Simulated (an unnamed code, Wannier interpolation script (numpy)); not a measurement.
# Strain and the Hall conductivities of Ni

How sensitive is the Hall response of Ni to the lattice?

Method: PBE, plane waves, spinors with spin–orbit coupling; Wannier interpolation on the unnamed code's states.

## 1. Set-up

It takes space group Fm-3m (No. 225, cubic). The conventional cell has a = 3.524 Å, b = 3.524 Å, c = 3.524 Å, α = 90.00°, β = 90.00°, γ = 90.00°. Ni has 12 Ni at 2.49 Å nearest.

The cell is taken from the Crystallography Open Database. 

## 2. The state with spin–orbit coupling, the unnamed code

Without spin–orbit coupling the anomalous Hall conductivity of a collinear magnet vanishes, so the run uses two-component states. It also sets the energy scale for the windows of the Wannier step. With the coupling on, the direction of the moments lowers the symmetry and decides which components may be finite. A path through the zone is solved too, as a test for the model.

Starting order: parallel moments, majority spin along (0.00, 0.00, 1.00).

input.yaml

```yaml
crystal:
  lattice:
    - [0.0, 1.761935, 1.761935]
    - [1.761935, 0.0, 1.761935]
    - [1.761935, 1.761935, 0.0]
  atoms:
    - { symbol: Ni, position: [0.0, 0.0, 0.0], spin: 1.0, spin_axis: [0.0, 0.0, 1.0] }
kpoints:
  mp_grid: { grid: [10, 10, 10] }
  band_path:
    path:
      - [0.0, 0.0, 0.0]
      - [0.5, 0.0, 0.5]
      - [0.625, 0.25, 0.625]
      - [0.375, 0.375, 0.75]
      - [0.0, 0.0, 0.0]
      - [0.5, 0.5, 0.5]
    npoints: 15
scf:
  occupations: { method: fermi_dirac, width: 0.05 }
  n_extra_bands: 10
  max_iter: 120
hamiltonian:
  xc: pbe
  pseudopotentials: { kind: nc_fr }
magnetization:
  noncollinear: true
  spin_orbit: true
basis:
  ecutwfc: 1070.0
output:
  write_bands: true
  eigenvalues: true
checkpoint:
  write: ck
```

On the command line:

```bash
> dft run input.yaml --threads 2 --pin off --max-ram 5120MiB --backend cpu --events-out ev --progress --plain --runs-dir out
```

Numbers of over 12 decimals in the logs are rounded to 6 here.

What it wrote:

```text
Warning: basis.ecutwfc = 1070 eV is below the records' recommended 1333.357926 eV, and the density's cutoff is lower with it unless basis.ecutrho_ratio is high enough to keep the records' density cutoff: compare with a run at a higher cutoff
scf.n_extra_bands = 10 over 18 filled bands (N_el = 18.0): the run solves 28 bands
Engine: dft, aarch64-unknown-linux-gnu
Pseudopotentials: kind: nc_fr
[...]
k-point 0: bands = [... 14 lower, 16.8228, 16.8600, 17.1504, 17.1661, 17.8614, 17.8661, 41.8138, 41.9906, ... 6 higher]
  k-point 1: bands = [... 14 lower, 16.8575, 16.9335, 17.1196, 17.1459, 17.8243, 17.8399, 40.1952, 40.1966, ... 6 higher]
  k-point 2: bands = [... 14 lower, 16.9442, 17.0571, 17.1065, 17.1618, 17.8401, 17.8911, 35.2391, 35.3599, ... 6 higher]
  k-point 101: bands = [... 14 lower, 17.9289, 18.6072, 18.8655, 18.9770, 20.7722, 20.8333, 27.5688, 27.8548, ... 6 higher]
[key lines of the parts left out:]
SCF converged after 13 iterations
Magnetization: |M| = 0.7236 μB,  M = (-0.0000, -0.0000, +0.7236) μB
Free energy (F): -4565.089492 eV
Fermi energy:    18.504599 eV
```

Elapsed: 24 s, on 2 threads of Arm Neoverse V1, shared host; peak memory 0.4 GiB; 47 s of CPU time.

Read from the output:

| Item | Value |
| --- | --- |
| Fermi energy | 18.50 eV |
| magnetization | 0.7236 μB |

The run ends ferromagnetic, in the typed pattern.

The cutoff lies under the one recommended for these potentials, to save time; total energies need not be converged at it.

## 3. Wannier functions

Hall sums need up to millions of k-points, far too many to solve directly. Wannier functions carry the Hamiltonian from a coarse mesh to any point. States in the frozen window are kept exactly on the mesh, and the wide outer window gives the s and p orbitals states to project on.

Trial orbitals: Ni 4s, Ni 4p and Ni 3d (18 spinor functions). The windows are counted from the Fermi energy of the run before: outer to 48.0 eV above it, frozen to 3.0 eV.

input.yaml, the sections that differ from step 2:

```yaml
kpoints:
  mp_grid: { grid: [10, 10, 10] }
checkpoint:
  read: ck
  post_process_only: true
output:
  wannier:
    kmesh: [7, 7, 7]
    projections:
      - { species: Ni, l: s, shell: 4 }
      - { species: Ni, l: p, shell: 4 }
      - { species: Ni, l: d, shell: 3 }
    seedname: w
    disentanglement: { window: [9.21, 66.5], frozen_window: [9.21, 21.5] }
# crystal, scf, hamiltonian, magnetization, basis: as in step 2
```

What it wrote:

```text
[...]
Ni: the file doesn't list 4p, so it is added from the neutral free atom
[...]
Crystal: 1 atoms, lattice volume = 10.940 Å³
Basis set: ecut = 1070 eV, 893 PW (Γ)
Bands: 28, of which v1, the nominal top of the filled ones, is band 18 counted from 1 (17 counted from 0)
Symmetry: 8 space group operations + 8 with time reversal
[...]
k-points: 102 of 1000 (time reversal used)
[...]
--- Band table (eV; the first three rows and the last of 102) ---
  k-point 0: bands = [... 14 lower, 16.8228, 16.8600, 17.1504, 17.1661, 17.8614, 17.8661, 41.8138, 41.9906, ... 6 higher]
  k-point 1: bands = [... 14 lower, 16.8575, 16.9335, 17.1196, 17.1459, 17.8243, 17.8399, 40.1952, 40.1966, ... 6 higher]
  k-point 2: bands = [... 14 lower, 16.9442, 17.0571, 17.1065, 17.1618, 17.8401, 17.8911, 35.2391, 35.3599, ... 6 higher]
  k-point 101: bands = [... 14 lower, 17.9289, 18.6072, 18.8655, 18.9770, 20.7722, 20.8333, 27.5688, 27.8548, ... 6 higher]
[key lines of the parts left out:]
Magnetization: |M| = 0.7236 μB,  M = (+0.0000, -0.0000, +0.7236) μB
Free energy (F): -4565.089492 eV
Fermi energy:    18.504599 eV
```

It took 41 s on 2 threads; peak memory 1 GiB.

The run warns that some states missed the solver's threshold; the test on the path below shows whether that reached the model.

The run wrote the overlaps, projections and energies for the next step.

## 4. Berry-phase sums

Now the model is summed over the zone. Several meshes show the convergence; the finer ones use the symmetry of the state to skip equivalent points.

A script picks the subspace from the projections, lowers the spread by a short descent, and takes spin and orbital operators from the orthonormalised projections. Pairs of states closer than 0.02 eV are damped in the spin and orbital sums (the key broadening serves the optics alone). Meshes are rounded to multiples of the Wannier mesh, and the results are averaged over the point group, which imposes its zeros and equalities. The tops of the windows are set anew from the energies on the Wannier mesh. The key l_leaves_out drops the listed p shells from the orbital operator. Vectors are given as (σ_yz, σ_zx, σ_xy). The axis is that of the majority spin, which the programs print as a positive magnetization (up less down electrons); the magnetic moment of electrons points against their spin, so papers that count along it give the other sign.

berry.in

```
seed = w
model = projections
fermi_energy = 18.50460
temperature = 100
threads = 2
electrons = 10
moments = 0.000 0.000 0.737
meshes = 28 28 28  56 56 56  91 91 91
reduce_mesh = true
outer_window = 9.21 59.97
frozen_window = 9.21 21.50
subspace_iterations = 15
spread_steps = 150
start = atomic
l_leaves_out = 2  # p shells of the metals
broadening = 0.05
plane = -0.0 -0.5 -0.5  0 1 0  0 0 1
plane_points = 61
node_window = 0.2
node_mesh = 14
tight_binding_limit = true
bands_file = bands.tsv
path = 0 0 0  0.5 0 0.5  0.625 0.25 0.625  0.375 0.375 0.75  0 0 0  0.5 0.5 0.5
check_window = 1.5
```

On the command line:

```bash
> python berry.py berry.in
```

What it wrote:

```text
Wannier interpolation of Berry-phase quantities

 bands 46, functions 18, k-points 343 (7 7 7), neighbours 8
 states in the outer window: 22 to 36; frozen: 10 to 12
 subspace: Omega_I = 10.5039 A^2 after 15 iterations; least singular value of the projections 8.38e-02; spread descent 16 steps; share on the trial orbitals 0.9931
 total spread 17.1155 A^2
   n      centre (A)                     spread (A^2)
   1    0.0000    0.0000    0.0000     1.3766
   2    0.0000    0.0000    0.0000     1.3878
   3    0.0000    0.0000    0.0000     1.7118
   4    0.0000    0.0000    0.0000     1.7267
   5    0.0000    0.0000    0.0000     1.7118
   6    0.0000    0.0000    0.0000     1.7267
[...]
sums are averaged over 16 operations of the point group (8 with time reversal)
 Fermi level of the model for 10 electrons at 100 K: 18.5230 eV (+18 meV from the typed one)

 bands on the path within 1.5 eV of the Fermi level: miss against the run's own, r.m.s. 12.5 meV, largest 102 meV (720 levels)
 model ready after 10 s

 anomalous Hall conductivity at the Fermi level (S/cm)
   mesh            T = 0: yz          zx          xy    |  T: yz          zx          xy       seconds   points summed
   28   28   28          0.0         0.0      2317.4  |         0.0         0.0      2325.7       6.4     21952
   56   56   56          0.0         0.0      3463.7  |         0.0         0.0      3133.9       5.9     20237
   91   91   91          0.0         0.0      2373.0  |         0.0         0.0      2375.2      19.1     67228
 mesh 28 28 28: spin Hall z:xy x:yz y:zx    1305.1    2171.9    1950.7; orbital    1306.9    1380.2    1290.5; Nernst   0.000   0.000   1.162
 mesh 56 56 56: spin Hall z:xy x:yz y:zx    1709.9    2272.0    1980.8; orbital    1428.0    1421.3    1010.4; Nernst   0.000   0.000   8.232
 mesh 91 91 91: spin Hall z:xy x:yz y:zx    1353.1    2206.5    2002.2; orbital    1344.8    1415.6    1187.1; Nernst   0.000   0.000   0.874
 without the off-diagonal position elements, mesh 56 56 56, at T:         0.0         0.0      3133.4
 largest part removed by the averaging on the shifted mesh 28 28 28 (noise of model and mesh): ahc 409, shc 367, ohc 152

 at the Fermi level, T = 100 K: states below 10.001, density of states 1.640 /eV a cell
 anomalous Nernst conductivity yz zx xy (A/(m K)):     0.000     0.000     0.874
 plasma energies xx yy zz (eV):    6.791    6.791    6.729
 spin moment of the model (muB):    0.000    0.000    0.674
 orbital moment about the atoms (muB):   0.0000   0.0000   0.0560
 spin Hall conductivity ((hbar/e) S/cm); rows current, columns field
   x         0.0        0.0        0.0
             0.0        0.0     2206.5
             0.0    -2002.2        0.0
   y         0.0        0.0    -2206.5
             0.0        0.0        0.0
          2002.2        0.0        0.0
   z         0.0     1353.1        0.0
         -1353.1        0.0        0.0
             0.0        0.0        0.0
 orbital (atom-centred) Hall conductivity ((hbar/e) S/cm); rows current, columns field
   x         0.0        0.0        0.0
             0.0        0.0     1415.6
             0.0    -1187.1        0.0
   y         0.0        0.0    -1415.6
             0.0        0.0        0.0
          1187.1        0.0        0.0
   z         0.0     1344.8        0.0
         -1344.8        0.0        0.0
             0.0        0.0        0.0
[...]
curvature map on 61 x 61 points: largest |Omega| x y z (A^2)      685.5      517.6      518.1

 touching points of neighbouring bands within 0.2 eV: 34 found (9 s; the search isn't exhaustive)
    k (fractional)              lower band  E-EF (eV)  Chern number
   0.1043   0.1043  -0.2642       11      -0.022 line or unresolved
   0.4656   0.4666  -0.0678        8       0.025 line or unresolved
  -0.1043  -0.1043   0.2642       11      -0.022 line or unresolved
  -0.3556  -0.3556   0.0000       11      -0.068       -1
   0.3556   0.3556   0.0000       11      -0.068       +1
   0.3685   0.3685   0.2642       11      -0.022 line or unresolved
  -0.3685  -0.3685  -0.2642       11      -0.022 line or unresolved
  -0.1043  -0.3685   0.0000       11      -0.022 line or unresolved
  -0.3685  -0.1043   0.0000       11      -0.022 line or unresolved
   0.3774  -0.0098   0.3872       10       0.075       -1
  -0.0098   0.3774   0.3872       10       0.075       -1
   0.1043   0.3685   0.0000       11      -0.022 line or unresolved
   0.3685   0.1043   0.0000       11      -0.022 line or unresolved
   0.3759   0.3759   0.0000       10      -0.033       -1
   0.4655  -0.4667  -0.0013        8       0.025 line or unresolved
  -0.4667   0.4655  -0.0013        8       0.025 line or unresolved
  -0.3540  -0.0603  -0.4143        9      -0.186 line or unresolved
  -0.0603  -0.3540  -0.4143        9      -0.186 line or unresolved
   0.4513  -0.0487   0.5000        8       0.011       -1
  -0.0487   0.4513   0.5000        8       0.011       -1
   0.0487  -0.4513   0.5000        8       0.011       +1
  -0.4513   0.0487   0.5000        8       0.011       +1
   0.4696  -0.4630   0.0066        8       0.026 line or unresolved
  -0.4630   0.4696   0.0066        8       0.026 line or unresolved
  -0.3759  -0.3759   0.0000       10      -0.033       +1
  -0.0346  -0.3984  -0.3873        9      -0.112       -1
  -0.3984  -0.0346  -0.3873        9      -0.112       -1
  -0.0531   0.3611   0.3080        9      -0.145 line or unresolved
   0.3611  -0.0531   0.3080        9      -0.145 line or unresolved
  -0.4693  -0.4632   0.0674        8       0.026 line or unresolved
   0.3528   0.0614   0.4142        9      -0.194 line or unresolved
   0.0614   0.3528   0.4142        9      -0.194 line or unresolved
  -0.0063  -0.3830  -0.3894        8      -0.083 line or unresolved
  -0.3830  -0.0063  -0.3894        8      -0.083 line or unresolved

 done after 56 s
```

It took 57 s on 2 threads; peak memory 0.49 GiB.

The model follows the run's bands within 1.5 eV of the Fermi energy to 12 meV r.m.s. and 102 meV at worst, inside the 50 and 400 meV that were set as limits.

On the meshes from coarse to fine the Hall conductivity along the spin axis at 100 K reads 2326, 3134 and 2375 S/cm. The last step changes it by about 32 %, so the sum is not converged.

On the meshes from coarse to fine the spin Hall component z:xy at 100 K reads 1305, 1710 and 1353 (hbar/e) S/cm. The last step changes it by about 26 %, so the sum is not converged.

T = 100 K, mesh [91, 91, 91]. Anomalous Hall conductivity, xy against shift of the Fermi energy, zero at the neutral filling:

| shift of the Fermi energy (eV) | anomalous Hall conductivity, xy (S/cm) |
| --- | --- |
| -1.50 | -1341 |
| -1.40 | -461 |
| -1.30 | -602 |
| -1.20 | -774 |
| -1.10 | -1256 |
| -1.00 | -1754 |
| -0.90 | -2506 |
| -0.80 | -2985 |
| -0.65 | -1387 |
| -0.55 | -543 |
| -0.45 | -321 |
| -0.35 | -21.8 |
| -0.25 | 198 |
| -0.15 | 776 |
| -0.05 | 2532 |
| 0.00 | 2375 |
| 0.05 | 1855 |
| 0.15 | 1379 |
| 0.25 | 1055 |
| 0.35 | 639 |
| 0.45 | 322 |
| 0.55 | 241 |
| 0.65 | 187 |
| 0.80 | 138 |
| 0.90 | 115 |
| 1.00 | 97.7 |
| 1.10 | 83.9 |
| 1.20 | 72.5 |
| 1.30 | 63.7 |
| 1.40 | 56.3 |
| 1.50 | 49.9 |

T = 100 K, mesh [91, 91, 91]. Spin Hall conductivity, z:xy against shift of the Fermi energy, zero at the neutral filling:

| shift of the Fermi energy (eV) | spin Hall conductivity, z:xy ((hbar/e) S/cm) |
| --- | --- |
| -1.50 | -595 |
| -1.40 | -665 |
| -1.35 | -488 |
| -1.25 | -262 |
| -1.20 | -227 |
| -1.10 | -173 |
| -1.00 | 173 |
| -0.95 | 588 |
| -0.85 | 1405 |
| -0.75 | 1060 |
| -0.70 | 494 |
| -0.60 | 250 |
| -0.55 | 242 |
| -0.45 | 254 |
| -0.35 | 306 |
| -0.30 | 350 |
| -0.20 | 496 |
| -0.10 | 885 |
| -0.05 | 1357 |
| 0.00 | 1353 |
| 0.05 | 1165 |
| 0.10 | 996 |
| 0.20 | 875 |
| 0.30 | 547 |
| 0.35 | 442 |
| 0.45 | 270 |
| 0.55 | 218 |
| 0.60 | 199 |
| 0.70 | 170 |
| 0.75 | 158 |
| 0.85 | 139 |
| 0.95 | 123 |
| 1.00 | 116 |
| 1.10 | 105 |
| 1.20 | 94.7 |
| 1.25 | 90.4 |
| 1.35 | 82.7 |
| 1.40 | 79.2 |
| 1.50 | 72.8 |

## 5. Self-consistent run, the unnamed code

The cell is changed (volume strain -0.060, counted from the unstrained cell), and the chain is run anew.

Starting order: parallel moments, majority spin along (0.00, 0.00, 1.00).

The cell differs from the one that the last finished run ended in (a 2.492 → 2.441 Å, b 2.492 → 2.441 Å, c 2.492 → 2.441 Å).

input.yaml, the sections that differ from step 3:

```yaml
crystal:
  lattice:
    - [0.0, 1.72596705, 1.72596705]
    - [1.72596705, 0.0, 1.72596705]
    - [1.72596705, 1.72596705, 0.0]
  atoms:
    - { symbol: Ni, position: [0.0, 0.0, 0.0], spin: 1.0, spin_axis: [0.0, 0.0, 1.0] }
kpoints:
  mp_grid: { grid: [10, 10, 10] }
  band_path:
    path:
      - [0.0, 0.0, 0.0]
      - [0.5, 0.0, 0.5]
      - [0.625, 0.25, 0.625]
      - [0.375, 0.375, 0.75]
      - [0.0, 0.0, 0.0]
      - [0.5, 0.5, 0.5]
    npoints: 15
output:
  write_bands: true
  eigenvalues: true
checkpoint:
  write: ck
# scf, hamiltonian, magnetization, basis: as in step 3
```

On the command line:

```bash
> dft run input.yaml --threads 2 --pin off --max-ram 5120MiB --backend cpu --events-out ev --progress --plain --runs-dir out
```

What it wrote:

```text
[...]
Crystal: 1 atoms, lattice volume = 10.283 Å³
Basis set: ecut = 1070 eV, 869 PW (Γ)
Bands: 28, of which v1, the nominal top of the filled ones, is band 18 counted from 1 (17 counted from 0)
Symmetry: 8 space group operations + 8 with time reversal
[...]
k-points: 102 of 1000 (time reversal used)
[...]
k-point 0: bands = [... 14 lower, 18.1299, 18.1706, 18.5620, 18.5742, 19.2726, 19.2766, 43.8145, 43.9754, ... 6 higher]
  k-point 1: bands = [... 14 lower, 18.1795, 18.2550, 18.5326, 18.5544, 19.2385, 19.2541, 42.3691, 42.3692, ... 6 higher]
  k-point 2: bands = [... 14 lower, 18.2864, 18.4005, 18.5204, 18.5754, 19.2613, 19.3123, 37.4094, 37.5411, ... 6 higher]
  k-point 101: bands = [... 14 lower, 19.4437, 20.0987, 20.3700, 20.4826, 22.2953, 22.3452, 29.6062, 29.9019, ... 6 higher]
[key lines of the parts left out:]
SCF converged after 13 iterations
Magnetization: |M| = 0.7161 μB,  M = (+0.0000, -0.0000, +0.7161) μB
Free energy (F): -4565.062598 eV
Fermi energy:    19.976489 eV
```

Wall time 23 s (2 threads); peak memory 0.39 GiB; 45 s of CPU time.

Numbers from this step:

* Fermi energy: 19.98 eV
* magnetization: 0.7161 μB

The run ends ferromagnetic, in the typed pattern.

## 6. Overlaps and projections

The Wannier step is made anew for this run.

Trial orbitals: Ni 4s, Ni 4p and Ni 3d (18 spinor functions). The windows are counted from the Fermi energy of the run before: outer to 48.0 eV above it, frozen to 3.0 eV.

input.yaml, the sections that differ from step 5:

```yaml
kpoints:
  mp_grid: { grid: [10, 10, 10] }
checkpoint:
  read: ck
  post_process_only: true
output:
  wannier:
    kmesh: [7, 7, 7]
    projections:
      - { species: Ni, l: s, shell: 4 }
      - { species: Ni, l: p, shell: 4 }
      - { species: Ni, l: d, shell: 3 }
    seedname: w
    disentanglement: { window: [10.26, 67.98], frozen_window: [10.26, 22.98] }
# crystal, scf, hamiltonian, magnetization, basis: as in step 5
```

What it wrote:

```text
[...]
Ni: the file doesn't list 4p, so it is added from the neutral free atom
[...]
Crystal: 1 atoms, lattice volume = 10.283 Å³
Basis set: ecut = 1070 eV, 869 PW (Γ)
Bands: 28, of which v1, the nominal top of the filled ones, is band 18 counted from 1 (17 counted from 0)
Symmetry: 8 space group operations + 8 with time reversal
[...]
k-points: 102 of 1000 (time reversal used)
[...]
--- Band table (eV; the first three rows and the last of 102) ---
  k-point 0: bands = [... 14 lower, 18.1299, 18.1706, 18.5620, 18.5742, 19.2726, 19.2766, 43.8145, 43.9754, ... 6 higher]
  k-point 1: bands = [... 14 lower, 18.1795, 18.2550, 18.5326, 18.5544, 19.2385, 19.2541, 42.3691, 42.3692, ... 6 higher]
  k-point 2: bands = [... 14 lower, 18.2864, 18.4005, 18.5204, 18.5754, 19.2613, 19.3123, 37.4094, 37.5411, ... 6 higher]
  k-point 101: bands = [... 14 lower, 19.4437, 20.0987, 20.3700, 20.4826, 22.2953, 22.3452, 29.6062, 29.9019, ... 6 higher]
[key lines of the parts left out:]
Magnetization: |M| = 0.7161 μB,  M = (-0.0000, -0.0000, +0.7161) μB
Free energy (F): -4565.062598 eV
Fermi energy:    19.976489 eV
```

Wall time 40 s (2 threads); peak memory 0.98 GiB; 75 s of CPU time.

The run wrote the overlaps, projections and energies for the next step.

[end of part 1 of 2]

[Logs and program files are shortened in this print: banners, set-up blocks, solver, clock and traceback lines can be left out without a mark of their own.]

[Logs are printed without paths, hosts, clocks, repeated set-up lines and the standing remarks that a program may print on its own settings, such as how far it seeks lower states.]

[Hosts, paths, dates, database ids (printed as entryN), source tags and the programs' standing remarks are cut or masked in the printed files.]

[Where a cell is said to come from a database of computed structures, the database is the Materials Project.]

[Lattice constants of own cells that a recipe calls measured were typed without a cited source.]
